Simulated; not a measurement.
# Ir_Al in Al2O3 (R-3c), charge +1, part 2 of 2

How does the lattice of Al2O3 (R-3c) respond to Ir_Al at charge +1, and which states lie at the filling edge? The model is a cell of 80 host atoms with 1 Al taken out and 1 Ir put in.

Plane-wave PAW DFT, PBEsol; relaxation and single points of a defect supercell at fixed charge in a uniform background.

So far: Starting point; Relaxation, PBEsol.

**3. Levels and charges at this geometry**

Level of this step: plane-wave PAW DFT, PBEsol; single point of a charged defect supercell on the structure relaxed with PBEsol.

The relaxed structure is kept and the sampling changed to a 2×2×2 shifted mesh. This run also reports how far each state near the gap is spread, and the spin density at the nuclei.

The sampling is now a 2×2×2 shifted mesh.

qp1_M1.point/input.yaml

```yaml
crystal:
  checkpoint: "../qp1_M1.relax.run"
  host: checkpoint
total_charge: 1
basis:
  ecutwfc: 420
  xc_grid: 2
hamiltonian:
  xc: pbesol
kpoints:
  mp_grid: { grid: [2, 2, 2], shift: [0.5, 0.5, 0.5] }
magnetization:
  spin_polarized: true
  initial_magnetization: 1
  spin_locking: { lock_magnetization: hard }
scf:
  occupations: { method: fermi_dirac, width: 0.01 }
  max_iter: 60
output:
  forces: true
  eigenvalues: true
  charged_corrections:
    epsilon: [3.3, 3.3, 3.26]
    static_epsilon: [9.72, 9.72, 11.81]
    defect_position: [0.426048, 0.426048, 0.426048]
  eigenstates: { localisation: true }
  populations: true
  efg: {}
  band_densities: [{ bands: [v1, v1] }, { bands: [c1, c1] }]
  write_density: true
  write_potential: true
  volumetric_format: npy
  elf: true
checkpoint:
  read: "../qp1_M1.relax.run"
  write: "../qp1_M1.point.run"
  compress: false
  write_wavefunctions: false
  write_every: 100000
```

On the command line:

```
dft run input.yaml --threads 2 --pin off --max-ram 3768MiB --backend cpu --events-out ev --progress --plain --runs-dir out
```

Numbers of over 12 decimals in the logs are rounded to 6 here.

Output:

```text
[...]
crystal.checkpoint: the structure is that of <dir>, a `relax` run, at its step 6: its result, under pbesol at a charge of 1 e; 80 atoms read, 0 with a starting moment; crystal.structure_sha256 for this input is
Ir: output.efg is read without spin–orbit coupling, which moves field gradients at and beside such atoms by some per cent and up to a factor of two; PAW files take it under magnetization.noncollinear and magnetization.spin_orbit
[...]
Crystal: 80 atoms, lattice volume = 684.980 Å³
Basis set: ecut = 420 eV, 13367 PW (Γ), exchange–correlation on 144×144×144 points (8 copies of the dense FFT grid, shifted against one another)
Bands: 279, of which v1, the nominal top of the filled ones, is band 199 counted from 1 (198 counted from 0)
Symmetry: 1 space group operations
[...]
k-points: 4 of 8 (time reversal used)
[...]
Starting moments: Σ|m| = 1 μB on 80 of 80 sites; this step starts from the density that it was given
[...]
iter 1 solved again at ethr=7.37e-7 eV; its pass at ethr=3.10e-3 eV (dr2=2.92e-3 eV) is discarded
[...]
SCF iter   8: F=-55107.462331 eV  HF=-55107.462331 eV  |F-HF|=1.08e-9  |Δ(HF+E_count)|=   2.26e-9  Δρ=5.97e-7 (↑3.41e-7 ↓5.97e-7)  dr2=3.55e-9  dr2_m=3.73e-10  M=1.000 μB ∫|m|=1.051 μB  ethr=4.29e-12  ⟨swp⟩=6.5  Hψ=10039  notcnv=0
SCF 1 converged in 8 iterations: F = -55107.462331 eV  dr2 = 3.55e-9
[...]
SCF converged after 8 iterations
Stability checked in part: among states of this total moment the steps that led to this state did not find it unstable. No probe was made; neither looks for a lower state of another moment (fixed_total_moment; see scf.lower_state_search)
Magnetization: 1.0000 μB (199.0000 up, 198.0000 down)
Absolute magnetization: 1.0548 μB (∫|ρ↑−ρ↓|, with the PAW one-centre terms)
[...]
Per-site moments (μB) at R_I (Å): [(0.000510582, 0.751027), (0.441579, 0.813402), (4.253591347169376e-5, 0.767166), [... 77 left out ...]
Free energy (F): -55107.462331 eV
[...]
Internal energy: -55107.462278 eV  (E = F + TS)
E sigma→0 (E₀):  -55107.462304 eV
Entropy (-TS):   -0.000053 eV (-0.001 meV/atom)
Fermi energy:    9.328487 (↑ 10.904349, ↓ 9.328487) eV
[...]
--- Forces (eV/Å), atoms counted from 1 ---
  atom   1  Al     0.00114193     0.00276571     0.03366283
  atom   2  Ir     0.00341542     0.00042076    -0.09932222
  [... 15 atoms left out ...]
  atom  18  O      0.00541092     0.00534499    -0.00241600
  [... 1 atom left out ...]
  atom  20  O     -0.04613243    -0.02500601     0.04206764
  [... 4 atoms left out ...]
  atom  25  O      0.00042457    -0.00672714    -0.00423554
  atom  26  O      0.00538844     0.04626426     0.03898535
  [... 6 atoms left out ...]
  atom  33  Al     0.01763909     0.00619303     0.02391336
  [... 13 atoms left out ...]
  atom  47  O     -0.00229399     0.00583024    -0.00924753
  [... 1 atom left out ...]
  atom  49  O      0.03497042    -0.02818785     0.03629381
  [... 13 atoms left out ...]
  atom  63  Al    -0.00134388    -0.01853176     0.01935286
  [... 17 atoms left out ...]
  max |Σ_I F_I| component: 1.00e-5 eV/Å
--- PAW observables at the nuclei: V_zz in 10²¹ V/m², potentials from the cell's mean, atoms counted from 1 ---
  atom   1  Al V_zz =    +2.142767   η = 0.0012   by run symmetry: allowed
            electrostatic potential = -1231.579962 V   contact ρ = 10037.338737 e/Å³   contact ρ_s (e/Å³): all electrons +0.045143, valence +0.044994
  atom   2  Ir V_zz =   +41.615975   η = 0.0208   by run symmetry: allowed
[...]
atom  18  O  V_zz =    +6.432291   η = 0.8728   by run symmetry: allowed
[...]
atom  20  O  V_zz =    +7.455180   η = 0.4541   by run symmetry: allowed
[...]
atom  25  O  V_zz =    +6.433214   η = 0.8799   by run symmetry: allowed
[...]
atom  26  O  V_zz =    +7.481674   η = 0.4628   by run symmetry: allowed
[...]
atom  33  Al V_zz =    -0.738528   η = 0.1399   by run symmetry: allowed
[...]
atom  47  O  V_zz =    +6.420420   η = 0.8799   by run symmetry: allowed
[...]
atom  49  O  V_zz =    +7.475681   η = 0.4485   by run symmetry: allowed
[...]
atom  63  Al V_zz =    -0.734776   η = 0.1256   by run symmetry: allowed
[...]
F Makov-Payne    = n/a  (the rows are of the electrons' constant alone; dft place-levels tells what screens the charge)
[...]
--- Band table (eV; the first three rows and the last of 8) ---
[...]
[... further k-points left out ...]
--- Löwdin populations: 80 sites ---
  site symbol       q [e]    m [muB]
     0     Al      1.7442     0.0045
     1     Ir     15.5164     0.6534
  [... 15 atoms left out ...]
    17      O      6.6947     0.0325
  [... 1 atom left out ...]
    19      O      6.6908     0.0625
  [... 4 atoms left out ...]
    24      O      6.6949     0.0321
    25      O      6.6917     0.0604
  [... 6 atoms left out ...]
    32     Al      1.7474     0.0008
  [... 13 atoms left out ...]
    46      O      6.6945     0.0332
  [... 1 atom left out ...]
    48      O      6.6915     0.0607
  [... 13 atoms left out ...]
    62     Al      1.7475     0.0008
  [... 17 atoms left out ...]
  spilling = 0.007808 (of n_electrons = 397.000000)
--- Band densities, each state counted as filled ---
  window                                       electrons  max residual (eV)  cut levels
  bands: [v1, v1]                    1.000000 + 1.000000             4.9e-5           0
  bands: [c1, c1]                    1.000000 + 1.000000             2.3e-4           0
```

The job ended after 5.5 min (2 threads of Arm Neoverse V2, shared host; peak memory 2.8 GiB).

Reading the cycles: dr2 is the Hartree energy of the density residual (eV), the measure of convergence; HF is the Harris–Foulkes estimate of the energy, which meets the free energy F at convergence.

Under PBEsol at a 2×2×2 shifted mesh the largest force component on this structure is 0.10 eV/Å.

From eigenstates.tsv, first k-point; energies on the run's zero. The participation number counts the atoms that a state is spread over, of 80; bands count from 0.

```tsv
spin	band	energy (eV)	occupation	participation	largest share on	share
down	192	7.643	1.00	40.6	O56	0.04
down	193	7.670	1.00	27.9	O58	0.06
down	194	7.815	1.00	48.6	O36	0.03
down	195	7.832	1.00	46.3	O55	0.04
down	196	9.226	1.00	3.0	Ir2	0.56
down	197	9.247	1.00	3.0	Ir2	0.56
down	198	9.399	0.00	3.0	Ir2	0.56
down	199	12.987	0.00	3.3	Ir2	0.52
down	200	12.999	0.00	3.3	Ir2	0.52
down	201	14.232	0.00	78.6	Al1	0.02
down	202	15.715	0.00	76.8	Al1	0.02
up	193	7.667	1.00	28.0	O58	0.06
up	194	7.808	1.00	48.1	O36	0.03
up	195	7.827	1.00	45.8	O55	0.04
up	196	8.669	1.00	3.9	Ir2	0.48
up	197	9.019	1.00	3.1	Ir2	0.55
up	198	9.042	1.00	3.2	Ir2	0.54
up	199	12.783	0.00	3.4	Ir2	0.52
up	200	12.795	0.00	3.4	Ir2	0.51
up	201	14.219	0.00	78.5	Al1	0.02
up	202	15.701	0.00	76.5	Al1	0.02
up	203	16.746	0.00	59.1	Al1	0.06
```

Under PBEsol at the first k-point of a 2×2×2 shifted mesh, the highest filled state is spin down, spread over 3 of 80 atoms, and the lowest empty one, 0.15 eV above it, is spin down, spread over 3 of 80 atoms.

Löwdin populations of the atoms near the centre, and their excess over far atoms of the same element, which can also hold differences between inequivalent host sites (the log counts sites from 0):

```tsv
atom	distance from the centre (Å)	electrons	excess
Ir2	0.07	15.516	-
O20	1.94	6.691	-0.085
O26	1.94	6.692	-0.084
O49	1.94	6.692	-0.084
O25	2.04	6.695	-0.081
O47	2.05	6.695	-0.081
O18	2.05	6.695	-0.081
Al1	2.78	1.744	0.018
```

The largest moments in the atoms' spheres: Ir2 0.44, O20 0.05, O49 0.05, O26 0.05, O47 0.03, O18 0.03 μB.

Isotropic hyperfine couplings from the contact spin densities (Fermi contact term with core polarisation, no dipolar part), the largest:

```tsv
atom	isotope	distance from the centre (Å)	contact spin density (e/Å³)	A (MHz)
Ir2	193Ir	0.07	-3.11	-40.2
Al1	27Al	2.78	0.0451	7.8
Al33	27Al	2.86	0.0444	7.7
Al63	27Al	2.86	0.0441	7.6
Al53	27Al	2.86	0.0424	7.3
O20	17O	1.94	0.0411	-3.7
O49	17O	1.94	0.0402	-3.6
O26	17O	1.94	0.0402	-3.6
Al54	27Al	3.54	0.0131	2.3
Al34	27Al	3.54	0.0131	2.3
```

Spin density in the ac plane at fractional y = 0.426, through the centre, with atoms of Ir and O and Al within 0.45 Å of it.

Values in e/Å³, 13 rows by 16 columns, each cell a mean:
```
0.00 0.00 0.00 0.00 0.00 0.00 0.00 0.00 0.00 0.00 0.00 0.00 0.00 0.00 0.00 0.00
0.00 0.00 0.00 0.00 0.00 0.00 0.00 0.00 0.00 0.00 0.00 0.00 0.00 0.00 0.00 0.00
0.00 0.00 0.00 0.00 0.00 0.00 0.00 0.00 0.00 0.00 0.00 0.00 0.00 0.00 0.00 0.00
0.00 0.00 0.00 0.01 0.00 0.00 0.00 0.00 0.00 0.00 0.00 0.00 0.00 0.00 0.00 0.00
0.00 0.00 0.00 0.02 0.05 0.01 0.00 0.00 0.00 0.00 0.00 0.00 0.00 0.00 0.00 0.00
0.00 0.00 0.00 0.00 0.00 0.00 0.01 0.01 0.00 0.00 0.00 0.00 0.00 0.00 0.00 0.00
0.00 0.00 0.00 0.00 0.00 0.07 0.12 0.25 0.03 0.00 0.00 0.00 0.00 0.00 0.00 0.00
0.00 0.00 0.00 0.01 0.00 0.09 0.34 0.26 0.06 0.00 0.00 0.00 0.00 0.00 0.00 0.00
0.00 0.00 0.00 0.00 0.00 0.01 0.12 0.07 0.06 0.00 0.00 0.00 0.00 0.00 0.00 0.00
0.00 0.00 0.00 0.00 0.00 0.00 0.00 0.00 0.00 0.00 0.00 0.00 0.00 0.00 0.00 0.00
0.00 0.00 0.00 0.00 0.00 0.00 0.00 0.01 0.01 0.01 0.00 0.00 0.00 0.00 0.00 0.00
0.00 0.00 0.00 0.00 0.00 0.00 0.00 0.00 0.00 0.00 0.00 0.00 0.00 0.00 0.00 0.00
0.00 0.00 0.00 0.00 0.00 0.00 0.00 0.00 0.00 0.00 0.00 0.00 0.00 0.00 0.00 0.00
```
Columns run along a (10.3 Å), rows up along c (10.3 Å). Atoms in or near the plane, at fractional coordinates: Ir at (0.42, 0.42), O at (0.03, 0.22), O at (0.28, 0.12), Al at (0.43, 0.92), O at (0.03, 0.72), O at (0.27, 0.63), Al at (0.92, 0.43), O at (0.53, 0.21), O at (0.78, 0.13), Al at (0.93, 0.93), O at (0.53, 0.72), O at (0.78, 0.63).

Electrostatic potential energy in the ac plane at fractional y = 0.426, through the centre, with atoms of Ir and O and Al within 0.45 Å of it. With pseudopotentials it is smooth inside the atoms' cores, unlike the true potential.

Ten even steps from '_' (-28 eV) to '@' (14 eV), each cell a mean:
```
%%@@@@@@@@@@@@@@%%**++****++##@@@@@@@@@@@@@@@@%%++++**++++
**%%@@@@@@@@@@%%%%##++**####++##@@@@@@@@@@%%%%%%**++####++
++##@@@@@@@@%%%%%%%%##++****++**%%@@@@@@%%%%%%%%%%**++****
++##%%@@@@%%######%%%%##**++++**%%@@@@@@%%##**##%%%%##++++
##%%@@@@@@@@##**++**%%%%%%######%%@@@@@@%%**++++##%%%%%%##
**%%@@@@@@@@%%##****##%%%%**++##@@@@@@@@@@%%**++**%%%%##==
__--%%@@@@@@%%++**##%%%%%%++__..**@@@@@@@@%%**####%%@@##::
....++%%@@@@##..__==%%@@@@%%--..--%%@@@@@@++..::##%%@@@@**
%%**##%%%%@@%%==____**@@@@@@@@##**%%%%@@@@##::__::%%@@@@@@
@@@@@@@@%%@@@@%%++--**@@@@@@@@@@@@@@%%%%@@@@##--::##@@@@@@
@@@@@@@@@@@@@@@@%%##**##%%@@@@@@@@@@@@@@@@@@@@%%####%%@@@@
@@@@@@@@@@@@@@@@%%==....--##@@@@@@@@@@@@@@@@@@##++++++**%%
%%@@@@@@@@@@@@@@%%--______..++%%@@@@@@@@@@@@@@%%++++**++++
**%%@@@@@@@@@@%%%%**__________**@@@@@@@@@@%%%%%%**++####++
++##@@@@@@@@%%%%%%%%==________--%%@@@@@@%%%%%%%%%%**++****
++##%%@@@@%%######%%%%++::____--##@@@@@@%%##**##%%%%##++++
##%%@@@@@@%%##****##%%%%##**++**%%@@@@@@%%##++++##%%%%%%##
**%%@@@@@@@@%%##****##%%%%**++##%%@@@@@@@@%%**++**##%%##==
__--%%@@@@@@%%##**####%%%%==__::**@@@@@@@@%%**######%%##::
....**%%@@@@%%::..==%%@@@@%%::__--%%@@@@@@++..::##%%@@@@**
%%**##%%%%@@%%==____**@@@@@@%%++++##%%@@@@##::__::%%@@@@@@
@@@@@@%%%%%%@@%%++::++@@@@@@@@@@@@@@%%%%@@@@##----##@@@@@@
@@@@@@@@@@@@@@@@%%####%%%%@@@@@@@@@@@@@@@@@@@@%%####%%@@@@
@@@@@@@@@@@@@@@@%%##++++**##@@@@@@@@@@@@@@@@@@##++++++**%%
```
Columns run along a (10.3 Å; values clipped at the 3rd and 97th percentile), rows up along c (10.3 Å). Atoms in or near the plane, at fractional coordinates: Ir at (0.42, 0.42), O at (0.03, 0.22), O at (0.28, 0.12), Al at (0.43, 0.92), O at (0.03, 0.72), O at (0.27, 0.63), Al at (0.92, 0.43), O at (0.53, 0.21), O at (0.78, 0.13), Al at (0.93, 0.93), O at (0.53, 0.72), O at (0.78, 0.63).

ELF in the ac plane at fractional y = 0.426, through the centre, with atoms of Ir and O and Al within 0.45 Å of it. It is the smooth field of the valence electrons, not physical close to the nuclei.

Values, 13 rows by 16 columns, each cell a mean:
```
0.26 0.17 0.15 0.55 0.46 0.18 0.02 0.04 0.26 0.17 0.15 0.53 0.45 0.17 0.02 0.04
0.10 0.17 0.10 0.40 0.73 0.43 0.10 0.06 0.10 0.18 0.11 0.41 0.74 0.43 0.10 0.06
0.43 0.09 0.06 0.19 0.28 0.20 0.29 0.64 0.42 0.09 0.06 0.17 0.27 0.21 0.28 0.64
0.77 0.49 0.17 0.68 0.77 0.41 0.34 0.78 0.77 0.48 0.15 0.64 0.74 0.38 0.33 0.77
0.77 0.76 0.25 0.52 0.76 0.76 0.29 0.39 0.77 0.76 0.25 0.55 0.77 0.77 0.33 0.39
0.14 0.25 0.13 0.10 0.36 0.51 0.34 0.08 0.15 0.26 0.13 0.12 0.48 0.78 0.61 0.09
0.16 0.07 0.16 0.32 0.23 0.53 0.50 0.38 0.13 0.06 0.15 0.34 0.21 0.19 0.19 0.09
0.20 0.21 0.13 0.58 0.55 0.37 0.56 0.61 0.39 0.15 0.12 0.56 0.67 0.34 0.04 0.02
0.16 0.09 0.08 0.21 0.52 0.27 0.30 0.41 0.45 0.20 0.06 0.20 0.55 0.36 0.19 0.33
0.69 0.23 0.10 0.40 0.41 0.16 0.33 0.62 0.52 0.20 0.09 0.40 0.41 0.16 0.38 0.76
0.79 0.70 0.20 0.67 0.81 0.66 0.25 0.71 0.79 0.67 0.19 0.68 0.81 0.66 0.25 0.67
0.48 0.59 0.23 0.31 0.72 0.79 0.49 0.15 0.52 0.63 0.24 0.31 0.72 0.80 0.50 0.14
0.07 0.06 0.10 0.14 0.20 0.52 0.50 0.11 0.06 0.06 0.09 0.14 0.20 0.51 0.49 0.11
```
Columns run along a (10.3 Å), rows up along c (10.3 Å). Atoms in or near the plane, at fractional coordinates: Ir at (0.42, 0.42), O at (0.03, 0.22), O at (0.28, 0.12), Al at (0.43, 0.92), O at (0.03, 0.72), O at (0.27, 0.63), Al at (0.92, 0.43), O at (0.53, 0.21), O at (0.78, 0.13), Al at (0.93, 0.93), O at (0.53, 0.72), O at (0.78, 0.63).

From the caveats of place-levels on the PBEsol run of this state at a 2×2×2 shifted mesh, each cut to its opening words:

- charge +1 (1 μB): how wide its charge is, is not read beside other atoms or cores, and a band state would take no correction

**4. Outcome**

| Item | Value |
| --- | --- |
| charge | +1 |
| total moment | 1.00 μB, locked in the input |
| energy gained in the first finished relaxation of this state as set up | 2.91 eV, from the randomly displaced start |
| largest displacement from the ideal sites | 0.12 Å |
| neighbours of Ir2 | O 1.97, O 1.97, O 1.97, O 2.00, O 2.00, O 2.00 Å |
| correction by place-levels, image charge and alignment (PBEsol) | 0.58 eV |
| move of Ir2 off its site | 0.07 Å |
| highest filled state at the first k-point | spin down, spread over 3 of 80 atoms |
| lowest empty state at the first k-point | 0.15 eV above it, spin down, spread over 3 of 80 atoms |
| largest moment in an atom's sphere | 0.44 μB on Ir2 |
| largest contact hyperfine coupling | -40 MHz (193Ir, Ir2) |

At charge +1 the cell relaxes by 2.91 eV from its start (a figure that depends in part on that start) in its first finished relaxation; after the last one (PBEsol) atoms stand up to 0.12 Å from the ideal sites; at the first k-point the highest filled state is spread over 3 of 80 atoms and the lowest empty one lies 0.15 eV above it. place-levels (PBEsol) holds charge +1 at 1 μB, and puts (+1/0) at 1.55 eV above the valence top, with a gap of 6.02 eV. The energy fell by 2.907 eV from the randomly displaced start; against the sites as typed, Al1 ends farthest off, by 0.12 Å, once the mean shift is taken out. Limits: PBEsol makes the gap too small and tends to spread out bound carriers; spin–orbit coupling, which can matter with heavy atoms, is left out.

[Logs are printed without paths, hosts, clocks, repeated set-up lines and the standing remarks that a program may print on its own settings, such as how far it seeks lower states.]

[Hosts, paths, dates, database ids (printed as entryN), source tags and the programs' standing remarks are cut or masked in the printed files.]

[A defect's name tells the site on which it was built; relaxed atoms can leave that site.]

[For some hosts the program warned that the k-mesh of the response run may be too coarse for force constants and the static dielectric constant; such warnings are not shown here.]
